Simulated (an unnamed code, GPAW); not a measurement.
# TePtS (model structure) sheet: optical absorption, part 2 of 2

Aim: how much light one layer of TePtS (model structure) absorbs, and at which energies. The structure is a model built here, which may or may not match a known phase. The cell is first relaxed with the unnamed code.

GPAW 26.7.0; DFT, revPBE, plane-wave PAW (GPAW data sets), scalar-relativistic, RPA, optical limit.

So far: The starting structure; Relaxation.

### 3. Ground state

The self-consistent density comes first; it also tells whether there is a gap, which decides the occupations and the need for a Drude term.

This step: DFT, revPBE, plane-wave PAW (GPAW data sets), scalar-relativistic, ground state (GPAW 26.7.0).

The cell differs from the one that the last finished run ended in (c 28.936 → 18.659 Å).

gs.py reads:

```python
from ase import Atoms
from ase.dft.bandgap import bandgap
from gpaw import GPAW, PW, FermiDirac

atoms = Atoms(['Pt', 'Te', 'S'],
              cell=[[3.834545381769, -0.000000002893, 0.000000000000],
                    [-1.917272688379, 3.320813714023, 0.000000000000],
                    [0.000000000000, 0.000000000000, 18.659005170000]],
              scaled_positions=[[0.333333333333, 0.666666666667, 0.506434277800],
                                [1.000000000000, 1.000000000000, 0.429733295500],
                                [0.666666666667, 0.333333333333, 0.570266704500]],
              pbc=[True, True, False])
atoms.calc = GPAW(mode=PW(400), xc='revPBE', kpts={'size': (7, 7, 1), 'gamma': True},
                  occupations=FermiDirac(0.05), maxiter=150, txt='gs.txt')
print('energy (eV)', atoms.get_potential_energy())
print('Fermi level (eV)', atoms.calc.get_fermi_level())
print('valence electrons', atoms.calc.get_number_of_electrons())
print('gap (eV)', bandgap(atoms.calc, output=None)[0])
print('direct gap (eV)', bandgap(atoms.calc, direct=True, output=None)[0])
atoms.calc.write('gs.gpw')
```

On the command line:

```bash
OMP_NUM_THREADS=1 python gs.py
```

Numbers of over 12 decimals in the logs are rounded to 6 here.

Output:

```text
__  _  _
 | _ |_)|_||  |
 |__||  | ||/\| - 26.7.0

Versions:
  Python: 3.12.14
  ASE:    3.29.0
  Numpy:  2.5.5
  Scipy:  1.18.1
  Libxc:  7.0.0

Input parameters:
  mode=PW(ecut=400.0),
  kpts=MonkhorstPack(size=(7, 7, 1), gamma=True),
  maxiter=150,
  occupations=Occupations(name='fermi-dirac', width=0.05, fixmagmom=False),
  xc=XC(name='revPBE')

Diagonalizing LCAO Hamiltonian
Converting LCAO to pw mode

            S
        Pt
              Te

Atoms  # Å, Bohr magnetons
|   | symbol |        x |        y |         z |    initial magnetic moments |
| 0 |     Pt | 0.000000 | 2.213876 |  9.449560 | ( 0.0000,  0.0000,  0.0000) |
| 1 |     Te | 1.917273 | 3.320814 |  8.018396 | ( 0.0000,  0.0000,  0.0000) |
| 2 |      S | 1.917273 | 1.106938 | 10.640609 | ( 0.0000,  0.0000,  0.0000) |

Unit cell  # Å
| periodic |         x |         y |         z |   lengths |     angles |
|      yes |  3.834545 | -0.000000 |  0.000000 |  3.834545 |  90.000000 |
|      yes | -1.917273 |  3.320814 |  0.000000 |  3.834545 |  90.000000 |
|       no |  0.000000 |  0.000000 | 18.659005 | 18.659005 | 120.000000 |

Number of symmetries: 6
Symmetry operations  # r_c * U_cc + t_c -> r_c
|   | kind |            matrix            |
| 0 |  σ   |  1, 1, 0,  0,-1, 0,  0, 0, 1 |
| 1 |  E   |  1, 0, 0,  0, 1, 0,  0, 0, 1 |
| 2 |  C3  |  0, 1, 0, -1,-1, 0,  0, 0, 1 |
| 3 |  σ   |  0,-1, 0, -1, 0, 0,  0, 0, 1 |
| 4 |  σ   | -1, 0, 0,  1, 1, 0,  0, 0, 1 |
| 5 |  C3  | -1,-1, 0,  1, 0, 0,  0, 0, 1 |

BZ-sampling:
  Number of BZ points: 49
  Number of IBZ points: 8

  Monkhorst-Pack size: [7, 7, 1]
  Monkhorst-Pack shift: [0, 0, 0]

K-points  # in reciprocal-cell coordinates
|   |                                coordinates |     weight |
| 0 | (  0.00000000,   0.00000000,   0.00000000) | 0.02040816 |
| 1 | (  0.14285714,   0.00000000,   0.00000000) | 0.12244898 |
| 2 | (  0.28571429,  -0.14285714,   0.00000000) | 0.12244898 |
| 3 | (  0.28571429,   0.00000000,   0.00000000) | 0.12244898 |
| 4 | (  0.42857143,  -0.14285714,   0.00000000) | 0.24489796 |
| 5 | (  0.42857143,   0.00000000,   0.00000000) | 0.12244898 |
| 6 | (  0.42857143,   0.28571429,   0.00000000) | 0.12244898 |
| 7 | (  0.42857143,   0.42857143,   0.00000000) | 0.12244898 |

Plane wave coefficients: 4345
Cutoff: 400.0 eV

Spin-components: 1 (collinear spins)
Bands:           20
Projectors:      16
Spin-degeneracy: 2
Datatype:        complex128

Parallelization:
  kpt:    1
  domain: 1
  band:   1

Density:
  Valence electrons: 28.0
  Components: 1
  Grid points: [18 18 90]
  Charge: 0.0  # |e|

Potential:
  Grid points: [18 18 90]

species:
  Pt:
    name:    Platinum
    id:
    Z:       78.0
    valence: 16
    core:    62
    charge:  0.0  # [|e|]
    compensation charges:
      type: gauss
      rc: 0.41  # [Å]
      lmax: 2
    cutoffs:
      filter: 2.26  # [Å]
      core: 2.26  # [Å]
    projectors
    | kind |    occ | energy [eV] | rcut [Å] |
    |   6s |  1.000 |      -5.525 |    1.307 |
    |   5p |  6.000 |     -55.970 |    1.371 |
    |   6p |  0.000 |      -0.816 |    1.371 |
    |   5d |  9.000 |      -6.085 |    1.307 |
    |    s |        |      21.686 |    1.307 |
    |    d |        |      21.126 |    1.307 |

    Using partial waves for Pt as LCAO basis

  Te:
    name:    Tellurium
    id:
    Z:       52.0
    valence: 6
    core:    46
    charge:  0.0  # [|e|]
    compensation charges:
      type: gauss
      rc: 0.36  # [Å]
      lmax: 2
    cutoffs:
      filter: 2.09  # [Å]
      core: 3.17  # [Å]
    projectors
    | kind |    occ | energy [eV] | rcut [Å] |
    |   5s |  2.000 |     -15.027 |    1.180 |
    |   5p |  4.000 |      -5.913 |    1.196 |
    |    s |        |      12.185 |    1.180 |
    |    p |        |      21.299 |    1.196 |
    |    d |        |       0.000 |    1.238 |

    Using partial waves for Te as LCAO basis

  S:
    name:    Sulfur
    id:
    Z:       16.0
    valence: 6
    core:    10
    charge:  0.0  # [|e|]
    compensation charges:
      type: gauss
      rc: 0.24  # [Å]
      lmax: 2
    cutoffs:
      filter: 1.77  # [Å]
      core: 1.66  # [Å]
    projectors
    | kind |    occ | energy [eV] | rcut [Å] |
    |   3s |  2.000 |     -17.230 |    0.974 |
    |   3p |  4.000 |      -6.978 |    0.979 |
    |    s |        |       9.981 |    0.974 |
    |    p |        |      20.234 |    0.979 |
    |    d |        |       0.000 |    0.900 |

    Using partial waves for S as LCAO basis

Reference energy: -696043.341337  # eV

eigensolver:
  PPCG
  Converge bands: occupied
  niter=2

density mixing:
  MSR1-Mixer
  Pratt-step length: 0.05
  Maximum mixing coefficient: 0.75
  Old densities: 10
  SVD Regularization: 0.005
  Good broyden scale: 1.0
  Trust region scale: 1.0
  Backstep threshold: 4.0
  History deletion threshold: 6.0
  Fourier metric: weight=20.0, sigma=0.015

occupation numbers:
  Fermi-Dirac:
    width: 0.0500  # eV

poisson solver:
  ecut: 3200.0  # eV

xc functional:
  name: revPBE with 2 nearest neighbor stencil

convergence criteria:
- Maximum [total energy] change in last 3 cyles: 0.0005 eV / valence electron
- Maximum integral of absolute [dens]ity change: 0.0001 electrons / valence electron
- Maximum integral of absolute [eigenst]ate change: 4e-08 eV^2 / valence electron
maximum number of iterations: 150

SCF iterations
|iter     |      energy | eigst |  dens |
|iter:   1||  -14.571285 | +0.20 |       |
|iter:   2||  -14.161958 | -1.32 | -1.06 |
|iter:   3||  -13.517280 | -1.23 | -1.13 |
|iter:   4||  -13.519466 | -2.14 | -1.57 |
|iter:   5||  -13.546693 | -1.99 | -1.73 |
|iter:   6||  -13.489462 | -2.38 | -1.74 |
|iter:   7||  -13.489625 | -3.66 | -2.57 |
|iter:   8||  -13.489759c| -4.11 | -3.07 |
|iter:   9||  -13.489774c| -4.62 | -3.69 |
|iter:  10||  -13.489777c| -5.04 | -4.29c|
|iter:  11||  -13.489777c| -5.46 | -4.72c|
|iter:  12||  -13.489777c| -5.88 | -5.16c|
|iter:  13||  -13.489777c| -6.34 | -5.65c|
|iter:  14||  -13.489778c| -6.78 | -6.19c|
|iter:  15||  -13.489778c| -7.22 | -6.41c|
|iter:  16||  -13.489778c| -7.62c| -6.76c|

Converged in 16 steps
Energy contributions relative to reference atoms: (reference = -696043.341337)

Energy contributions:
  Kinetic:          -2.504281
  Coulomb:          -0.974989
  Zero:             -0.309650
  External:          0.000000
  Xc:               -9.700850
  Entropy:          -0.000017
  Spinorbit:         0.000000
  ----------------------------
  Free energy:     -13.489786
  Extrapolated:    -13.489778

dipole moment: (-25.186938, 14.541624, -0.145503)  # |e|*Ang

Fermi level: -1.463
Eigenvalues  # (at kpt = [0.000, 0.000, 0.000])
| band index |      eig [eV] | occ [0-2] |
|          0 |       -54.838 |     2.000 |
|        ... |               |           |
|          6 |        -7.005 |     2.000 |
|          7 |        -6.851 |     2.000 |
|          8 |        -4.942 |     2.000 |
|          9 |        -4.942 |     2.000 |
|         10 |        -3.552 |     2.000 |
|         11 |        -2.390 |     2.000 |
|         12 |        -2.067 |     2.000 |
|         13 |        -2.067 |     2.000 |
|         14 |         0.786 |     0.000 |
|         15 |         0.786 |     0.000 |
|         16 |         2.097 |     0.000 |
|         17 |         3.174 |     0.000 |
|         18 |         3.391 |     0.000 |
|         19 |         3.752 |     0.000 |

Gap: 0.991 eV
Transition (v -> c):
  (s=0, k=2, n=13, [0.29, -0.14, 0.00]) -> (s=0, k=6, n=14, [0.43, 0.29, 0.00])
Direct/indirect transitions are different
Direct gap: 1.401 eV
Transition at: (s=0, k=2, n=13, [0.29, -0.14, 0.00])
vacuum-level: 3.480  # V

--- standard output ---
energy (eV) -13.489778
Fermi level (eV) -1.462840
valence electrons 28.0
gap (eV) 0.990913
direct gap (eV) 1.401158
```

Numbers from this step:

| Item | Value |
| --- | --- |
| energy | -13.49 eV |
| Fermi energy | -1.463 eV |
| gap on the k-mesh | 0.9909 eV |
| direct gap on the mesh | 1.401 eV |
| electrons | 28 |

There is a gap, 0.99 eV on this mesh (points off the mesh can give less), so no carriers' term is needed.

### 4. Bands for the response

The response needs many more empty bands than the density does.

This step: DFT, revPBE, plane-wave PAW (GPAW data sets), scalar-relativistic, bands at fixed density (GPAW 26.7.0).

nscf.py reads:

```python
from ase.dft.bandgap import bandgap
from gpaw import GPAW, FermiDirac

calc = GPAW('gs.gpw').fixed_density(kpts={'size': (24, 24, 1), 'gamma': True}, nbands=59, convergence={'bands': 53},
                                    occupations=FermiDirac(0.001), txt='nscf.txt')
print('gap (eV)', bandgap(calc, output=None)[0])
print('direct gap (eV)', bandgap(calc, direct=True, output=None)[0])
print('top band over the Fermi level (eV)', min(calc.get_eigenvalues(kpt=k)[52] for k in range(len(calc.get_ibz_k_points()))) - calc.get_fermi_level())
calc.write('full.gpw', mode='all')
```

On the command line:

```bash
OMP_NUM_THREADS=1 python nscf.py
```

Output:

```text
Diagonalizing LCAO Hamiltonian
Converting LCAO to pw mode
convergence criteria:
- Maximum integral of absolute [eigenst]ate change: 4e-08 eV^2 / valence electron
maximum number of iterations: 150

SCF iterations
|iter     |      energy | eigst |  dens |
|iter:   1||             | +3.43 |       |
|iter:   2||             | +2.06 |       |
|iter:   3||             | +1.11 |       |
|iter:   4||             | -0.03 |       |
|iter:   5||             | -1.00 |       |
|iter:   6||             | -1.86 |       |
|iter:   7||             | -2.60 |       |
|iter:   8||             | -3.34 |       |
|iter:   9||             | -4.01 |       |
|iter:  10||             | -4.66 |       |
|iter:  11||             | -5.25 |       |
|iter:  12||             | -5.87 |       |
|iter:  13||             | -6.42 |       |
|iter:  14||             | -6.95 |       |
|iter:  15||             | -7.40c|       |
SCF steps: 15
  __  _  _
 | _ |_)|_||  |
 |__||  | ||/\| - 26.7.0

Versions:
  Python: 3.12.14
  ASE:    3.29.0
  Numpy:  2.5.5
  Scipy:  1.18.1
  Libxc:  7.0.0

Input parameters:
  mode=PW(ecut=400.0),
  convergence={'bands': 53},
  gpts=array([18, 18, 90]),
  kpts=MonkhorstPack(size=(24, 24, 1), gamma=True),
  maxiter=150,
  nbands=59,
  occupations=Occupations(name='fermi-dirac', width=0.001, fixmagmom=False),
  parallel={},
  xc=XC(name='revPBE')

--- standard output ---
gap (eV) 0.913421
direct gap (eV) 1.227095
top band over the Fermi level (eV) 17.475196
```

Numbers from this step:

```
gap on the k-mesh      : 0.9134 eV
direct gap on the mesh : 1.227 eV
```

### 5. Dielectric function, RPA

Transitions between filled and empty bands, summed over the zone, give the optical response, so mesh, band count and broadening shape it.

The induced potential is part of this response.

This step: DFT, revPBE, plane-wave PAW (GPAW data sets), scalar-relativistic, RPA, optical limit (GPAW 26.7.0).

df.py reads:

```python
from gpaw.response.df import DielectricFunction

df = DielectricFunction('full.gpw', frequencies={'type': 'nonlinear', 'domega0': 0.03, 'omega2': 8},
                        ecut=50,
                        eta=0.05,
                        nbands=53,
                        truncation='2D',
                        txt='df.txt')
for direction in ['x', 'z']:
    df.get_polarizability(xc='RPA', direction=direction, filename=f'df_{direction}.csv')
```

On the command line:

```bash
OMP_NUM_THREADS=1 python df.py
```

Output:

```text
Using integrator: PointIntegrator
NonLinearFrequencyDescriptor(from 0.000 to 72.933 eV, 510 points)
Nonperiodic BCs:  [False False  True]
Using integrator: PointIntegrator
NonLinearFrequencyDescriptor(from 0.000 to 72.933 eV, 510 points)
Nonperiodic BCs:  [False False  True]

Calculating chi0 body with:
    Ground state adapter containing:
    Number of spins: 1
    Number of kpoints: 576
    Number of irreducible kpoints: 61
    Number of completely occupied states: 14
    Number of partially occupied states: 14

    Linear response parametrization:
    q_c: [0.0, 0.0, 0.0]
    Number of frequency points: 510
    Planewave cutoff: 50.0
    Number of bands: 53
    Number of planewaves: 189
    Broadening (eta): 0.05

Integrating chi0 body.

Symmetries of q_c:
    Direct symmetries (Uq -> q): 6
    Indirect symmetries (TUq -> q): 6
In total 12 allowed symmetries.

61 groups of equivalent kpoints. 89.409722% reduction.

Integral kind: spectral function

Calculating chi0 optical extensions with:
    Ground state adapter containing:
    Number of spins: 1
    Number of kpoints: 576
    Number of irreducible kpoints: 61
    Number of completely occupied states: 14
    Number of partially occupied states: 14

    Linear response parametrization:
    Number of frequency points: 510
    Planewave cutoff: 50.0
    Number of bands: 53
    Number of planewaves: 189
    Broadening (eta): 0.05
Integrating chi0 head and wings.

Symmetries of q_c:
    Direct symmetries (Uq -> q): 6
    Indirect symmetries (TUq -> q): 6
In total 12 allowed symmetries.

61 groups of equivalent kpoints. 89.409722% reduction.

Integral kind: spectral function wings
```

Numbers from this step:

| Quantity | Value |
| --- | --- |
| static polarisability along x | 7.896 Å |

The absorbance of the free sheet, E ∥ x has structure finer than the step of the table below, so its rows give means over 0.5 eV, whole bins alone (the curve runs from 0 to 17.4 eV). Peaks (eV: height): 1.66: 11.3, 2.74: 12.9, 2.98: 12.9, 3.59: 8.68, 5.97: 16.5, 6.82: 14.6, 11.10: 9.81.

Sum at mesh points, not converged in k; values under the direct gap are tails of Lorentzian lines. The absorbance of the free sheet, E ∥ x by photon energy; means over each step:

```
photon energy (eV)  absorbance of the free sheet, E ∥ x (%)
               0.5                                   0.0491
               1.0                                     1.23
               1.5                                     9.05
               2.0                                     9.71
               2.5                                     9.37
               3.0                                     11.1
               3.5                                     7.82
               4.0                                     6.39
               4.5                                     6.64
               5.0                                     5.70
               5.5                                     11.2
               6.0                                     15.2
               6.5                                     12.2
               7.0                                     9.18
               7.5                                     5.75
               8.0                                     4.88
               8.5                                     4.62
               9.0                                     5.85
               9.5                                     6.12
              10.0                                     5.30
              10.5                                     6.89
              11.0                                     8.64
              11.5                                     7.71
              12.0                                     6.83
              12.5                                     6.29
              13.0                                     5.93
              13.5                                     5.25
              14.0                                     4.85
              14.5                                     4.90
              15.0                                     4.78
              15.5                                     4.60
              16.0                                     4.12
              16.5                                     3.79
              17.0                                     3.17
```

The Im polarisability per area has structure finer than the step of the table below, so its rows give means over 0.5 eV, whole bins alone (the curve runs from 0 to 17.4 eV). Peaks (eV: height): E ∥ x 1.35: 11.0, 1.66: 12.1, 2.74: 8.54, 2.98: 7.89, 5.97: 5.25; E ∥ z 12.10: 0.278, 17.17: 0.471.

Sum at mesh points, not converged in k; values under the direct gap are tails of Lorentzian lines. Im polarisability per area against photon energy; means over each step:

```
photon energy (eV)  E ∥ x (Å)  E ∥ z (Å)
               0.5      0.137     4.1e-4
               1.0       1.76    0.00193
               1.5       10.5     0.0137
               2.0       8.58     0.0482
               2.5       6.49     0.0439
               3.0       6.62     0.0266
               3.5       3.82     0.0334
               4.0       2.69     0.0526
               4.5       2.48     0.0420
               5.0       1.90     0.0476
               5.5       3.62     0.0733
               6.0       4.75      0.113
               6.5       3.37      0.111
               7.0       2.33      0.106
               7.5       1.28      0.124
               8.0       1.01      0.142
               8.5      0.895      0.131
               9.0       1.08      0.118
               9.5       1.08      0.158
              10.0      0.879      0.157
              10.5       1.11      0.156
              11.0       1.35      0.165
              11.5       1.14      0.185
              12.0      0.964      0.244
              12.5      0.845      0.244
              13.0      0.764      0.253
              13.5      0.647      0.261
              14.0      0.573      0.228
              14.5      0.559      0.213
              15.0      0.526      0.255
              15.5      0.489      0.296
              16.0      0.422      0.353
              16.5      0.376      0.432
              17.0      0.303      0.428
```

### 6. Outcome

```json
{"static polarisability along x": "7.90 Å"}
```

What this shows: At this level (revPBE, RPA) the TePtS sheet has a static in-plane polarisability of 7.90 Å and absorbs 8.3 % of green light at normal incidence. On the mesh the gap is 0.91 eV and the least direct gap 1.23 eV, so on this mesh the band edges lie at different points. Excitons and phonon-assisted transitions are missing; revPBE gaps are as a rule too small, which pulls the onset down and the polarisability up. Spin-orbit coupling is left out although heavy atoms are present. The curves end at 17 eV, about where the summed bands run out. GPAW gives the polarisability directly, with the Coulomb interaction cut off across the sheet. In this version of GPAW the matrix elements of the optical limit are incomplete, which can lower ε − 1 by up to a tenth where first-row anions or d states rule, and shift it by more in d metals. The sum runs over mesh points 0.08 Å⁻¹ apart with no interpolation, so peaks are partly noise of the mesh; over so small a direct gap single mesh points weigh heavily, so ε∞, n and their changes from run to run can be far off.

[Machine, clock and banner lines and Python warnings are left out of the logs.]

[Logs are printed without paths, hosts, clocks, repeated set-up lines and the standing remarks that a program may print on its own settings, such as how far it seeks lower states.]

[Hosts, paths, dates, database ids (printed as entryN), source tags and the programs' standing remarks are cut or masked in the printed files.]
